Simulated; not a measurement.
# Charge state −1 of K_Mg in MgO (Fm-3m)

Aim: the structure, spin and electronic states of K_Mg in MgO (Fm-3m) with charge −1. The model is a cell of 54 host atoms with 1 Mg taken out and 1 K put in.

Calculated with an electronic-structure code; plane-wave PAW DFT, r2SCAN; relaxation and single points of a defect supercell at fixed charge in a uniform background.

**1. The structure**

The cell holds 54 atoms: 26 Mg, 27 O and 1 K. Cell: a = 8.925 Å, b = 8.925 Å, c = 8.925 Å, α = 60.0°, β = 60.0°, γ = 60.0°. It derives from MgO (space group Fm-3m). Nearest the centre at fractional (0.667, 0.667, 0.333): K51 at 0.00 Å, O28 at 2.10 Å, O44 at 2.10 Å, O32 at 2.10 Å, O34 at 2.10 Å, O46 at 2.10 Å, O50 at 2.10 Å, Mg9 at 2.98 Å. The cell carries charge −1.

Structure file:

```xyz
54
Lattice="0.0000 6.3112 6.3112 6.3112 0.0000 6.3112 6.3112 6.3112 0.0000" Properties=species:S:1:pos:R:3 pbc="T T T"
Mg    0.0000    0.0000    0.0000
O     2.1037    2.1037    2.1037
Mg    2.1037    2.1037    0.0000
O     4.2075    4.2075    2.1037
Mg    4.2075    4.2075    0.0000
O     6.3112    6.3112    2.1037
Mg    2.1037    0.0000    2.1037
O     4.2075    2.1037    4.2075
Mg    4.2075    2.1037    2.1037
O     6.3112    4.2075    4.2075
Mg    6.3112    4.2075    2.1037
O     8.4150    6.3112    4.2075
Mg    4.2075    0.0000    4.2075
O     6.3112    2.1037    6.3112
Mg    6.3112    2.1037    4.2075
O     8.4150    4.2075    6.3112
Mg    8.4150    4.2075    4.2075
O    10.5187    6.3112    6.3112
Mg    0.0000    2.1037    2.1037
O     2.1037    4.2075    4.2075
Mg    2.1037    4.2075    2.1037
O     4.2075    6.3112    4.2075
Mg    4.2075    6.3112    2.1037
O     6.3112    8.4150    4.2075
Mg    2.1037    2.1037    4.2075
O     4.2075    4.2075    6.3112
Mg    4.2075    4.2075    4.2075
O     6.3112    6.3112    6.3112
Mg    6.3112    6.3112    4.2075
O     8.4150    8.4150    6.3112
Mg    4.2075    2.1037    6.3112
O     6.3112    4.2075    8.4150
Mg    6.3112    4.2075    6.3112
O     8.4150    6.3112    8.4150
Mg    8.4150    6.3112    6.3112
O    10.5187    8.4150    8.4150
Mg    0.0000    4.2075    4.2075
O     2.1037    6.3112    6.3112
Mg    2.1037    6.3112    4.2075
O     4.2075    8.4150    6.3112
Mg    4.2075    8.4150    4.2075
O     6.3112   10.5187    6.3112
Mg    2.1037    4.2075    6.3112
O     4.2075    6.3112    8.4150
Mg    4.2075    6.3112    6.3112
O     6.3112    8.4150    8.4150
Mg    6.3112    8.4150    6.3112
O     8.4150   10.5187    8.4150
Mg    4.2075    4.2075    8.4150
O     6.3112    6.3112   10.5187
K     6.3112    6.3112    8.4150
O     8.4150    8.4150   10.5187
Mg    8.4150    8.4150    8.4150
O    10.5187   10.5187   10.5187
```

The host's dielectric constants go in as inputs: 3.24 for the electrons alone, 10.37 with the ions, from a response run on this crystal (DFPT, PBEsol) at that run's own cell.

The cell's shortest repeat is 8.9 Å.

**2. Geometry, r2SCAN**

Each atom starts 0.05 Å or so off its site in a random direction: a symmetric start keeps its symmetry, and would miss off-centre moves and Jahn–Teller distortions. Forces are taken at one point at (¼, ¼, ¼). The cell holds 1 electron more than the neutral one, with a uniform background that keeps it neutral on the whole.

Input file qm1.relax/input.yaml:

```yaml
crystal:
  lattice:
    - [0.0, 2.10374764, 2.10374764]
    - [2.10374764, 0.0, 2.10374764]
    - [2.10374764, 2.10374764, 0.0]
  atoms:
    - { symbol: Mg, position: [0.0, 0.0, 0.0] }
    - { symbol: O, position: [0.5, 0.5, 0.5] }
  supercell: [3, 3, 3]
  defects: [{ substitution: { at: 50, symbol: K } }]
total_charge: -1
basis:
  ecutwfc: 500
  xc_grid: 2
hamiltonian:
  xc: r2scan
  pseudopotentials: { kind: paw, paw: { folder: soft_1 } }
kpoints:
  mp_grid: { grid: [1, 1, 1], shift: [0.25, 0.25, 0.25] }
scf:
  occupations: { method: fixed }
  max_iter: 80
output:
  forces: true
  charged_corrections: { epsilon: 3.24, static_epsilon: 10.37 }
relax:
  f_tol: 0.02
  max_steps: 80
  random_displacement: { amplitude: 0.05, seed: 2223 }
checkpoint:
  write: "../qm1.relax.run"
  compress: false
  write_wavefunctions: true
  write_every: 100000
```

The run is started by

```sh
> dft run input.yaml --threads 4 --pin off --max-ram 7536MiB --backend cpu --events-out ev --progress --plain --runs-dir out
```

Numbers of over 12 decimals in the logs are rounded to 6 here.

Output:

```text
[... repeated set-up lines and file paths are left out, and long positions are rounded to six places ...]
Engine: dft, aarch64-unknown-linux-gnu
Pseudopotentials: kind: paw
Pseudopotential: Mg, paw, valence charge 10, recommended cutoff 500 eV (meta_gga), soft_1/Mg.paw
Pseudopotential: O, paw, valence charge 6, recommended cutoff 500 eV (meta_gga), soft_1/O.paw
Pseudopotential: K, paw, valence charge 9, recommended cutoff 500 eV (meta_gga), soft_1/K.paw
Functional definition: r2SCAN
  parameter k0 = 0.174
  parameter k1 = 0.065
  parameter a1 = 4.9479
  exchange = r2scan_x(k0 = k0, k1 = k1, a1 = a1)
  correlation = r2scan_c
Crystal: 54 atoms, lattice volume = 502.776 Å³
Basis set: ecut = 500 eV, 12675 PW (Γ), exchange–correlation on 144×144×144 points (8 copies of the dense FFT grid, shifted against one another)
Bands: 270, of which v1, the nominal top of the filled ones, is band 216 counted from 1 (215 counted from 0)
Symmetry: 1 space group operations
k-points: 1
Non-local potential: Mg, projectors of the file, l = 0: 3, l = 1: 2, l = 2: 1
Non-local potential: O, projectors of the file, l = 0: 2, l = 1: 2, l = 2: 1
Non-local potential: K, projectors of the file, l = 0: 3, l = 1: 2, l = 2: 2
PAW form: soft (Blöchl's): semilocal exchange-correlation on the pseudo side does not see the compensation charge
PAW frozen core: Mg, regenerated for the run's functional (the file was generated under x = pbe(κ = 0.804, μ = 0.219515), c = pbe(β = 0.066725))
PAW frozen core: O, regenerated for the run's functional (the file was generated under x = pbe(κ = 0.804, μ = 0.219515), c = pbe(β = 0.066725))
PAW frozen core: K, regenerated for the run's functional (the file was generated under x = pbe(κ = 0.804, μ = 0.219515), c = pbe(β = 0.066725))
PAW one-centre angular grid: Mg, 302 points (default); XC on 224 Gauss nodes
PAW one-centre angular grid: O, 302 points (default); XC on 160 Gauss nodes
PAW one-centre angular grid: K, 302 points (default); XC on 160 Gauss nodes
Initial density: superposition of atomic densities (chi_scale 0.1, normalization cell, long waves kept (reshape's long-wave potential 0.04 eV rms))
Initial wavefunctions: pseudopotential atomic-orbital guess
Functional: x = r2scan, c = r2scan; τ floored in thin density (d = 2e-4 eV/Å³)
SCF iter   1: F=—  HF=-67040.882216 eV  |F-HF|=—  |Δ(HF+E_count)|=         —  Δρ=7.63e-2  dr2=2.07e1  dr2_τ=2.25e0  ethr=3.10e-3  ⟨swp⟩=5.0  Hψ=775  notcnv=0  defer=52
preconditioner: auto → Resta (q_TF=auto, 2.660 Å⁻¹)  ε∞=3.0  [insulator: Δε(μ)=5.378 eV  Ē_g=17.259 eV  n_scr=168 (ndim 8)  ℏωp=24.7 eV  f_vac=0.000  ε∞_Penn≈3.0]
SCF iter   2: F=—  HF=-67046.918065 eV  |F-HF|=—  |Δ(HF+E_count)|=    6.04e0  Δρ=3.90e-2  dr2=5.76e0  dr2_τ=2.85e-1  ethr=3.10e-3  ⟨swp⟩=2.0  Hψ=487  notcnv=0  defer=47
SCF iter   3: F=—  HF=-67049.926796 eV  |F-HF|=—  |Δ(HF+E_count)|=    3.01e0  Δρ=1.13e-2  dr2=4.04e-1  dr2_τ=6.41e-2  ethr=1.33e-3  ⟨swp⟩=4.0  Hψ=447  notcnv=0  defer=52
SCF iter   4: F=—  HF=-67050.079474 eV  |F-HF|=—  |Δ(HF+E_count)|=   1.53e-1  Δρ=4.09e-3  dr2=6.35e-2  dr2_τ=8.94e-3  ethr=9.35e-5  ⟨swp⟩=3.0  Hψ=381  notcnv=0  defer=52
SCF iter   5: F=—  HF=-67050.082264 eV  |F-HF|=—  |Δ(HF+E_count)|=   2.79e-3  Δρ=8.33e-4  dr2=2.17e-3  dr2_τ=2.46e-4  ethr=1.47e-5  ⟨swp⟩=2.0  Hψ=335  notcnv=0  defer=52
SCF iter   6: F=—  HF=-67050.085037 eV  |F-HF|=—  |Δ(HF+E_count)|=   2.77e-3  Δρ=3.20e-4  dr2=3.70e-4  dr2_τ=4.53e-5  ethr=5.03e-7  ⟨swp⟩=2.0  Hψ=384  notcnv=0  defer=52
SCF iter   7: F=—  HF=-67050.085088 eV  |F-HF|=—  |Δ(HF+E_count)|=   5.11e-5  Δρ=7.93e-5  dr2=1.73e-5  dr2_τ=3.67e-6  ethr=8.57e-8  ⟨swp⟩=2.0  Hψ=332  notcnv=0  defer=52
SCF iter   8: F=-67050.085099 eV  HF=-67050.085099 eV  |F-HF|=4.02e-7  |Δ(HF+E_count)|=   1.13e-5  Δρ=1.40e-5  dr2=5.54e-7  dr2_τ=6.96e-8  ethr=2.31e-9  ⟨swp⟩=4.0  Hψ=707  notcnv=0
SCF 1 converged in 8 iterations: F = -67050.085099 eV  dr2 = 5.54e-7
  greatest PAW one-centre occupation: 1.000 electrons in one spin orbital (limit 2), on the Mg atom at site 34 (counted from 0), in its partial waves of l = 0
relax step   1: F+E_penalty+E_count = -67050.08509937 eV  Δ(F+E_penalty+E_count) = +0.000e0 eV  max|allowed force component| = 5.399e0 eV/Å  Δτ_max = 0.0000 Å  (8 SCF iters, dr2 threshold 1.00e-5 eV, accepted)
[... the SCF cycles and remarks between the steps are left out from here to the last step ...]
relax step   2: F+E_penalty+E_count = -67053.50456572 eV  Δ(F+E_penalty+E_count) = -3.419e0 eV  max|allowed force component| = 1.068e0 eV/Å  Δτ_max = 0.1929 Å  (6 SCF iters, dr2 threshold 1.00e-4 eV, accepted)
relax step   3: F+E_penalty+E_count = -67053.89145227 eV  Δ(F+E_penalty+E_count) = -3.869e-1 eV  max|allowed force component| = 2.432e-1 eV/Å  Δτ_max = 0.0608 Å  (6 SCF iters, dr2 threshold 7.13e-5 eV, accepted)
relax step   4: F+E_penalty+E_count = -67053.90154922 eV  Δ(F+E_penalty+E_count) = -1.010e-2 eV  max|allowed force component| = 6.701e-3 eV/Å  Δτ_max = 0.0093 Å  (4 SCF iters, dr2 threshold 3.70e-6 eV, accepted)
iter 1 solved again at ethr=7.90e-10 eV; its pass at ethr=3.10e-3 eV (dr2=3.41e-6 eV) is discarded
SCF iter   1: F=—  HF=-67053.901547 eV  |F-HF|=—  |Δ(HF+E_count)|=         —  Δρ=3.71e-5  dr2=3.42e-6  dr2_τ=5.20e-7  ethr=7.90e-10  ⟨swp⟩=1.0  Hψ=656  notcnv=0  defer=52
SCF iter   2: F=—  HF=-67053.901549 eV  |F-HF|=—  |Δ(HF+E_count)|=   1.87e-6  Δρ=2.08e-5  dr2=1.15e-6  dr2_τ=7.73e-8  ethr=7.90e-10  ⟨swp⟩=2.0  Hψ=286  notcnv=0  defer=52
SCF iter   3: F=—  HF=-67053.901550 eV  |F-HF|=—  |Δ(HF+E_count)|=   8.97e-7  Δρ=6.61e-6  dr2=1.57e-7  dr2_τ=2.31e-8  ethr=2.66e-10  ⟨swp⟩=2.0  Hψ=334  notcnv=0  defer=52
SCF iter   4: F=-67053.901550 eV  HF=-67053.901550 eV  |F-HF|=7.28e-10  |Δ(HF+E_count)|=   2.14e-9  Δρ=1.35e-6  dr2=6.88e-9  dr2_τ=3.98e-10  ethr=2.31e-11  ⟨swp⟩=4.0  Hψ=744  notcnv=0
SCF 5 converged in 4 iterations: F = -67053.901550 eV  dr2 = 6.88e-9
relax step   5: F+E_penalty+E_count = -67053.90154985 eV  Δ(F+E_penalty+E_count) = -6.298e-7 eV  max|allowed force component| = 7.281e-3 eV/Å  Δτ_max = 0.0000 Å  (4 SCF iters, accepted)
NSCF: frozen V_eff on 1 k-points
the band table was solved once a step of the walk had ended and its energy, with any forces and stress, was formed, with the checks that follow a solve (1120 applications of the Hamiltonian). They found nothing against the state; [...]
iter 1 solved again at ethr=1.60e-12 eV; its pass at ethr=3.10e-3 eV (dr2=6.91e-9 eV) is discarded
SCF iter   1: F=—  HF=-67053.901550 eV  |F-HF|=—  |Δ(HF+E_count)|=         —  Δρ=1.35e-6  dr2=6.88e-9  dr2_τ=3.98e-10  ethr=1.60e-12  ⟨swp⟩=2.0  Hψ=813  notcnv=0
SCF iter   2: F=-67053.901550 eV  HF=-67053.901550 eV  |F-HF|=6.11e-10  |Δ(HF+E_count)|=   1.09e-9  Δρ=7.65e-7  dr2=2.44e-9  dr2_τ=9.35e-11  ethr=1.59e-12  ⟨swp⟩=2.0  Hψ=490  notcnv=0
SCF 6 converged in 2 iterations: F = -67053.901550 eV  dr2 = 2.44e-9
NSCF: frozen V_eff on 1 k-points
the band table was solved once a step of the walk had ended and its energy, with any forces and stress, was formed, with the checks that follow a solve (791 applications of the Hamiltonian). They found nothing against the state; [...]
SCF converged after 2 iterations
Free energy (F): -67053.901550 eV
Harris-Foulkes:  -67053.901550 eV  (|F-HF|=6.11e-10)
Internal energy: -67053.901550 eV  (E = F + TS)
E sigma→0 (E₀):  -67053.901550 eV
Fermi energy:    8.047681 eV
--- Per-component energies (eV) ---
  E_band       = -8104.877513
  E_kinetic    = 6822.591088
  E_local      = -44721.732624  (includes V_loc(G=0)·N_el)
  E_nonlocal   = 6482.798471
  E_hartree    = 14909.026494
  E_xc         = -2788.754660
  E_vxc        = -4009.222707  (∫ρ·V_xc dr)
  E_paw        = -13154.012964  (= ΣΔE_a)
  E_vpaw       = -2751.220855  (= ΣTr[D̂ρ^β])
  E_aug_tail   = 0.007180  (compensation charges beyond the density's cutoff)
  E_vtau       = 253.849294  (kinetic-family band-sum trace: ∫τ·v_τ [+ j·A + Jᵃ·Aᵃ] dr)
  E_ewald      = -34602.084529
  E_core_change = -1.740005  (= ΣΔE_core)
  E_smearing   = -0.000000  (= −TS)
  E_closure    = 0.000000  (closes the sum)
  E_deformation_potential = -18.647174  (in the stress; not in F)
  Σ components = -67053.901550   (vs F -67053.901550, Δ=0.00e0)
--- Forces (eV/Å), atoms counted from 1 ---
  atom   1  Mg     0.00149375    -0.00013441     0.00578182
  atom   2  O      0.00000990    -0.00160950    -0.00107595
  [... 25 atoms left out ...]
  atom  28  O     -0.00274503    -0.00025077    -0.00492790
  [... 3 atoms left out ...]
  atom  32  O      0.00220244    -0.00607009    -0.00004533
  [... 1 atom left out ...]
  atom  34  O      0.00333785     0.00111463    -0.00052917
  atom  35  Mg    -0.00345270     0.00005236     0.00134911
  [... 8 atoms left out ...]
  atom  44  O     -0.00721460    -0.00182224     0.00135333
  [... 1 atom left out ...]
  atom  46  O     -0.00669068     0.00480656    -0.00138918
  atom  47  Mg     0.00015817    -0.00282776     0.00219569
  [... 2 atoms left out ...]
  atom  50  O     -0.00088881    -0.00016279     0.00451416
  atom  51  K     -0.00116367    -0.00126440    -0.00214536
  [... 1 atom left out ...]
  atom  53  Mg    -0.00139652    -0.00270620     0.00022297
  [... 1 atom left out ...]
  max |Σ_I F_I| component: 4.87e-2 eV/Å
--- Charged-cell corrections in eV (Makov–Payne, q = -1.000 e, ε = 10.370) ---
  F (periodic)     = -67053.901550  (uncorrected; the corrections below are reported, never added to it)
  E_corr1          = +0.252188  (monopole, q²α_M/2εL)
  F Makov-Payne    = -67053.649362  (F + E_corr1; no measured alignment; for a localised charge, not one spread in a band: unchecked)
  no potential alignment in this run, which stands beside a crystal: run the host's input off dft write-host-input, and read the two finished runs by dft place-levels (neither reads a slab, a wire or a sheet, whose cell leaves a vacuum)
--- Band table (eV) ---
  k-point 0: bands = ["-67.2722", "-67.2718", "-67.2699", "-67.2695", [... 262 left out ...] "21.5971", "21.5975", "21.6735", "21.7065"]
--- Relaxed structure (5 steps of the walk, 5 accepted, 0 SCFs on fresh bases) ---
  F+E_penalty+E_count = -67053.90154985 eV   max|allowed force component| = 7.281e-3 eV/Å
  atoms:
    - { symbol: Mg, position: [0.002249, 0.001346, -0.002771] }
    - { symbol: O, position: [0.166819, 0.165923, 0.166177] }
    [... 25 atoms left out ...]
    - { symbol: O, position: [0.484353, 0.483552, 0.515155] }
    [... 3 atoms left out ...]
    - { symbol: O, position: [0.484415, 0.848406, 0.150172] }
    [... 1 atom left out ...]
    - { symbol: O, position: [0.484311, 0.848430, 0.515071] }
    - { symbol: Mg, position: [0.333213, 0.665968, 0.666220] }
    [... 8 atoms left out ...]
    - { symbol: O, position: [0.849271, 0.483503, 0.150245] }
    [... 1 atom left out ...]
    - { symbol: O, position: [0.849199, 0.483543, 0.515158] }
    - { symbol: Mg, position: [0.666811, 0.332376, 0.666231] }
    [... 2 atoms left out ...]
    - { symbol: O, position: [0.849262, 0.848416, 0.150136] }
    - { symbol: K, position: [0.666831, 0.665971, 0.332644] }
    [... 1 atom left out ...]
    - { symbol: Mg, position: [0.666775, 0.665895, 0.666203] }
    [... 1 atom left out ...]
```

Run time: 63 s. Hardware: 4 threads of Arm Neoverse V1, shared host; peak memory 1.5 GiB.

Step by step:

```
step  energy less that of the first step (eV)  largest force component (eV/Å)
   1                                   0.0000                          5.3995
   2                                  -3.4195                          1.0680
   3                                  -3.8064                          0.2432
   4                                  -3.8164                          0.0067
   5                                  -3.8165                          0.0073
```

The atoms that moved most (Å, from the sites as typed, ahead of the random displacement, the mean shift of all atoms taken out):

```
atom      dx      dy      dz  length
 O46   0.001   0.199   0.000   0.199
 O50   0.000   0.000   0.199   0.199
 O34   0.199   0.000   0.000   0.199
 O28   0.001   0.000  -0.199   0.199
 O32   0.000  -0.199   0.000   0.199
 O44  -0.199   0.000   0.000   0.199
Mg11   0.000   0.026   0.000   0.026
 Mg1   0.000   0.000   0.026   0.026
```

The largest force component ends at 0.0073 eV/Å, within the tolerance of 0.02 eV/Å. The energy fell by 3.82 eV, counted from the randomly displaced start.

Neighbours of K51 at the end:

```
atom  distance (Å)
 O44         2.303
 O50         2.303
 O46         2.303
 O34         2.303
 O32         2.303
 O28         2.303
Mg15         2.977
Mg53         2.977
Mg39         2.977
Mg45         2.977
Mg33         2.977
 Mg9         2.977
Mg49         2.977
Mg21         2.977
Mg37         2.977
Mg13         2.977
```

[end of part 1 of 2]

[Logs are printed without paths, hosts, clocks, repeated set-up lines and the standing remarks that a program may print on its own settings, such as how far it seeks lower states.]

[Hosts, paths, dates, database ids (printed as entryN), source tags and the programs' standing remarks are cut or masked in the printed files.]

[A defect's name tells the site on which it was built; relaxed atoms can leave that site.]

[For some hosts the program warned that the k-mesh of the response run may be too coarse for force constants and the static dielectric constant; such warnings are not shown here.]
